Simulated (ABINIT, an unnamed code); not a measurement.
# BaO2 (I4/mmm): G0W0 with ABINIT, start to end, part 3 of 3

Aim: the G0W0 gap of BaO2 (I4/mmm) on LDA, step by step.

ABINIT 10.8.3; LDA and many-body steps on it, plane waves. Known limits of the many-body steps: not at the basis limit; no spin-orbit coupling.

So far. Step 4 (Empty states on the mesh, 4×4×4 mesh, 130 bands): On this mesh the gap is 1.995 eV. Step 5 (Screening, 4×4×4 mesh, 56 bands, screening to 114.3 eV): Local fields lower ε∞ by 9 %.

## (6) Self-energy, 4×4×4 mesh, 56 bands, screening to 114.3 eV

The self-energy is evaluated for the states that the input lists, and the levels follow from it, in one-shot runs by the linearised quasiparticle equation.

This step: G0W0 on LDA, plane waves, norm-conserving pseudopotentials.

Contents of run.abi:

```
acell 3*1.0 Angstrom
rprim 
  -1.900800000000 1.900800000000 3.389300000000
  1.900800000000 -1.900800000000 3.389300000000
  1.900800000000 1.900800000000 -3.389300000000
ntypat 2
znucl 56 8
natom 3
typat 1 2 2
xred 
  0.000000000000 0.000000000000 0.000000000000
  0.390700000000 0.390700000000 0.000000000000
  0.609300000000 0.609300000000 0.000000000000
pp_dirpath "pseudos"
pseudos "Ba.upf, O.upf"
ecut 36
ngkpt 4 4 4
nshiftk 1
shiftk 0 0 0
kptopt 1
chksymbreak 0
istwfk *1
occopt 1
irdwfk 1
optdriver 4
nband 56
gwcalctyp 0
ecutsigx 36
symsigma 1
nkptgw 2
kptgw 
  0.5000000000 0.5000000000 0.5000000000
  0.0000000000 0.0000000000 0.0000000000
bdgw 
  10 13
  10 13
ecuteps 4.2
irdscr 1
ppmodel 1
indata_prefix "in"
outdata_prefix "out"
tmpdata_prefix "tmp"
```

Run with:

```bash
OMP_NUM_THREADS=1 mpirun -n 4 abinit run.abi > log
```

Numbers of over 12 decimals in the logs are rounded to 6 here.

Log:

```text
.Version 10.8.3 of ABINIT. v10.8.2 released Aug 2026.

 Symmetries : space group I4/m m m (#139); Bravais tI (body-center tetrag.)
[... echo of the input left out ...]
== DATASET  1 ==================================================================
-   mpi_nproc: 4, omp_nthreads: 1 (-1 if OMP is not activated)

--- !DatasetInfo
iteration_state: {dtset: 1, }
dimensions: {natom: 3, nkpt: 13, mband: 56, nsppol: 1, nspinor: 1, nspden: 1, mpw: 3438, }
cutoff_energies: {ecut:  36.0, pawecutdg:  -1.0, }
electrons: {nelect:   2.20000000E+01, charge:   0.00000000E+00, occopt:   1.00000000E+00, tsmear:   1.00000000E-02, }

 SIGMA: Calculation of the GW corrections

 Based on a program developped by R.W. Godby, V. Olevano, G. Onida, and L. Reining.
 Incorporated in ABINIT by V. Olevano, G.-M. Rignanese, and M. Torrent.
.Using double precision arithmetic ; gwpc =  8

[... cell and pseudopotentials left out ...]
--------------------------------------------------------------------------------

 ==== K-mesh for the wavefunctions ====
 Number of points in the irreducible wedge :    13
[... list of points left out ...]
 Together with 16 symmetry operations and time-reversal symmetry
 yields    64 points in the full Brillouin Zone.

 ==== Q-mesh for screening function ====
 Number of points in the irreducible wedge :    13
[... list of points left out ...]
 Together with 16 symmetry operations and time-reversal symmetry
 yields    64 points in the full Brillouin Zone.

 vcoul_init : cutoff-mode = AUXILIARY_FUNCTION
 q-points for optical limit:   1
     1)      0.000010    0.000020    0.000030
 setmesh: FFT mesh size selected  =    72x   72x   72
          total number of points  =       373248

 Number of electrons calculated from density =   22.0000; Expected =   22.0000
 average of density, n =  0.066555
 r_s =    1.5308
 omega_plasma =   24.8855 [eV]

 === KS Band Gaps ===
  >>>> For spin  1
   Minimum direct gap =   1.9955 [eV], located at k-point      :   0.5000  0.5000  0.5000
   Fundamental gap    =   1.9955 [eV], Top of valence bands at :   0.5000  0.5000  0.5000
                                       Bottom of conduction at :   0.5000  0.5000  0.5000
 SIGMA fundamental parameters:
 PLASMON POLE MODEL  1
 number of plane-waves for SigmaX                 3385
 number of plane-waves for SigmaC and W            129
 number of plane-waves for wavefunctions          3385
 number of bands                                    56
 number of independent spin polarizations            1
 number of spinorial components                      1
 number of k-points in IBZ                          13
 number of q-points in IBZ                          13
 number of symmetry operations                      16
 number of k-points in BZ                           64
 number of q-points in BZ                           64
 number of frequencies for dSigma/dE                 9
 frequency step for dSigma/dE [eV]                0.25
 number of omega for Sigma on real axis              0
 max omega for Sigma on real axis  [eV]           0.00
 zcut for avoiding poles [eV]                     0.10

 EPSILON^-1 parameters (SCR file):
 dimension of the eps^-1 matrix on file            129
 dimension of the eps^-1 matrix used               129
 number of plane-waves for wavefunctions          3385
 number of bands                                    56
 number of q-points in IBZ                          13
 number of frequencies                               2
 number of real frequencies                          1
 number of imag frequencies                          1

 matrix elements of self-energy operator (all in [eV])

 Perturbative Calculation

--- !SelfEnergy_ee
iteration_state: {dtset: 1, }
kpoint     : [   0.500,    0.500,    0.500, ]
spin       : 1
KS_gap     :    1.995
QP_gap     :    3.847
Delta_QP_KS:    1.852
data: !SigmaeeData |
     Band     E0 <VxcDFT>   SigX SigC(E0)      Z dSigC/dE  Sig(E)    E-E0       E
       10   5.349 -19.887 -25.615   4.973   0.784  -0.276 -20.479  -0.592   4.756
       11   5.349 -19.887 -25.615   4.973   0.784  -0.276 -20.479  -0.592   4.756
       12   7.344  -9.380  -4.470  -3.449   0.862  -0.160  -8.121   1.260   8.604
       13   9.523 -19.139 -12.076  -4.149   0.791  -0.265 -16.835   2.304  11.827

--- !SelfEnergy_ee
iteration_state: {dtset: 1, }
kpoint     : [   0.000,    0.000,    0.000, ]
spin       : 1
KS_gap     :    4.392
QP_gap     :    6.583
Delta_QP_KS:    2.191
data: !SigmaeeData |
     Band     E0 <VxcDFT>   SigX SigC(E0)      Z dSigC/dE  Sig(E)    E-E0       E
       10   4.146 -17.593 -23.245   4.657   0.788  -0.269 -18.377  -0.784   3.362
       11   4.146 -17.593 -23.245   4.657   0.788  -0.269 -18.377  -0.784   3.362
       12   8.538  -9.924  -4.713  -3.573   0.859  -0.164  -8.516   1.407   9.945
       13   9.789 -10.366  -5.172  -3.599   0.857  -0.167  -9.000   1.366  11.156

== END DATASET(S) ==============================================================
================================================================================

 -outvars: echo values of variables after computation  --------
           etotal      0.0000000000E+00
            nband          56
             nkpt          13
          spgroup         139
 [... the other variables as echoed above ...]

 Calculation completed.
```

Numbers from this step:

- G0W0 gap on the points computed: 3.848 eV
- starting gap on the mesh: 1.995 eV
- k of the valence top: 0.5, 0.5, 0.5
- k of the conduction bottom: 0.5, 0.5, 0.5
- Z at the valence top: 0.784
- Z at the conduction bottom: 0.862
- least direct G0W0 gap on the computed points: 3.848 eV

The gap on the mesh goes from 2.00 eV to 3.85 eV, a correction of +1.85 eV.

Limits: finite bands, cutoff and mesh; no spin-orbit coupling. v1 is the top filled band, c1 the lowest empty one. The levels before and after the correction (eV, zero at the valence-band top of each column):

```tsv
	conduction bottom	valence top
Kohn-Sham	2.00	0.00
G0W0	3.85	0.00
```

```tsv
	level	energy (eV)
Kohn-Sham	(0.5 0.5 0.5) v2-v1	0.000
Kohn-Sham	(0.5 0.5 0.5) c1	1.995
Kohn-Sham	(0.5 0.5 0.5) c2	4.174
G0W0	(0.5 0.5 0.5) v2-v1	0.000
G0W0	(0.5 0.5 0.5) c1	3.848
G0W0	(0.5 0.5 0.5) c2	7.071
```

## (8) Outcome

```json
{
  "LDA gap": "2.00 eV, direct",
  "G0W0 gap on the mesh": "3.85 eV",
  "GW settings": "4×4×4 mesh, 56 bands, screening to 114.3 eV, Godby-Needs plasmon pole",
  "known limits": "not at the basis limit; no spin-orbit coupling"
}
```

What this shows: G0W0 moves the gap on the mesh from 2.00 eV to 3.85 eV (+1.85 eV), with Z of 0.78 and 0.86 at the edges. Local fields lower the RPA ε∞ on this mesh from 3.81 to 3.45. Only 2 of the mesh's irreducible points were corrected, so a valley elsewhere could overtake. Bands and cutoff are finite, so the gap is not at the basis limit. The miss can reach some tenths of an eV and take either sign; the mesh is an error of its own. In the G0W0 run levels were corrected at 2 k points alone, so a gap called «on the mesh» is the least over those, and an edge elsewhere would be missed. The many-body steps are scalar-relativistic: spin-orbit coupling is not in them.

[Paths, hosts, dates, memory and timing lines, banners, echoed tables and standing remarks are left out of the program output.]

[Logs are printed without paths, hosts, clocks, repeated set-up lines and the standing remarks that a program may print on its own settings, such as how far it seeks lower states.]

[Runs of the session that timed out or met a known fault of the program may be left out.]

[Hosts, paths, dates, database ids (printed as entryN), source tags and the programs' standing remarks are cut or masked in the printed files.]

[G0W0 gaps are taken among the corrected bands and points alone; a level outside them can change the order at an edge.]

[Where the unnamed code stands beside ABINIT at settings called matched, ABINIT's density can come from a denser mesh and the files from another edition; pairs whose starting gaps differed by over 0.03 eV were left out, so agreement reads better than it is.]
